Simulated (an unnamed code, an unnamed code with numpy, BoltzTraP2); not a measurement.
# CaC2: |S| of electrons against n = N_ionised, fitted and tested on a withheld row

System: CaC2, 1 Ca and 2 C in the cell, space group I4/mmm. Cell as run: a = 4.164, b = 4.164, c = 4.164 Å, angles 125.4, 125.4, 80.9°, 3 atoms. From the study “CaC2: polar coupling, polarons and model mobilities”.

Method: DFT PBEsol, scalar-relativistic, plane waves, PAW (unnamed code). Settings shared by all rows: cutoff 420 eV. The relaxation-time mobilities include in-scattering, computed again from the inputs after a first pass without it. The continuum model cannot tell whether a carrier traps itself on a few atoms, as holes do in many halides and oxides. Two models stand side by side: the polaron model dresses the carrier and counts polar modes alone, while the relaxation-time model keeps the bare mass and adds acoustic and impurity scattering, so their mobilities need not agree. Hellwarth's formula also reads low where kT is well under the phonon energy, by about 3kT/2ħω. These are closed-form models on parabolic, isotropic bands, good for trends.

Parabolic valleys; elastic rates added, polar scattering with in-scattering (Rode's ladder).

Results; the value marked ? is withheld:

| n = N_ionised (cm⁻³) | \|S\| of electrons (μV/K) |
| --- | --- |
| 1.000e15 | 1014 |
| 1.000e16 | 817 |
| 1.000e17 | ? |
| 1.000e18 | 431 |
| 1.000e19 | 246 |
| 1.000e20 | 99 |

Fit the rows given and predict the |S| of electrons at n = N_ionised = 1.000e17 cm⁻³.

**Law.** For a non-degenerate semiconductor the Seebeck coefficient moves by (k/e) ln 10 = 198 μV/K for each decade of carriers, a straight line in log10 n. Only rows with |S| over 200 μV/K (a picked bound, near the onset of degeneracy) and past any maximum of |S| are used. In symbols, S = c0 + c1 log10 n, with |S| of electrons in μV/K.

**Fit.** Least squares on 4 rows: the means are 17 for log10 n and 627 for the value; the sums about the means are Sxx = 10 and Sxy = -1922. So c1 = Sxy/Sxx = -192.2 and c0 = 627 − c1 × 17 = 3894.4.

| n = N_ionised (cm⁻³) | log10 n | computed | fit | computed − fit |
| --- | --- | --- | --- | --- |
| 1.000e15 | 15 | 1014 | 1011.4 | 2.6 |
| 1.000e16 | 16 | 817 | 819.2 | -2.2 |
| 1.000e18 | 18 | 431 | 434.8 | -3.8 |
| 1.000e19 | 19 | 246 | 242.6 | 3.4 |

The slope is -192 μV/K a decade, 97 % of the non-degenerate 198.

**Prediction.** At n = N_ionised = 1.000e17 cm⁻³, log10 n = 17, so the law predicts 627.0 μV/K. The computed value is 621 μV/K, 6.0 below the prediction (1.0 % of it). The row lies between fitted rows, so this is an interpolation. The miss is 2 times the rms residual of the fit, 3.1.

Measured cost of this study's runs, whether or not they are used above (PBEsol, CaC2, 3 atoms), all on 2 threads of Arm Neoverse V2, shared host:

| program | run | k-mesh | cutoff | dense mesh | runs | wall time |
| --- | --- | --- | --- | --- | --- | --- |
| unnamed code | SCF | 6×6×6 | 420 eV | – | 1 | 0.61 s |
| unnamed code | cell relaxation | 10×10×10 | 420 eV | – | 2 | 3.3 to 14 s each |
| unnamed code | SCF, dense-mesh levels and bands, from a saved state | 10×10×10 | 420 eV | 16×16×16 | 1 | 5.3 s |
| unnamed code | SCF and states at listed k-points, from a saved state | 10×10×10 | 420 eV | – | 3 | 2.1 to 3.3 s each |
| BoltzTraP2 | BoltzTraP2 interpolation and integration | – | – | 16×16×16 | 1 | 4.2 s |
| unnamed code | relaxation of atoms and states at listed k-points | 8×8×8 | 420 eV | – | 6 | 3.5 to 4 s each |
| unnamed code | SCF | 8×8×8 | 420 eV | – | 1 | 1.4 s |
| unnamed code | DFPT phonons | 10×10×10 | 420 eV | – | 1 | 63 s |

[Hosts, paths, dates, database ids (printed as entryN), source tags and the programs' standing remarks are cut or masked in the printed files.]
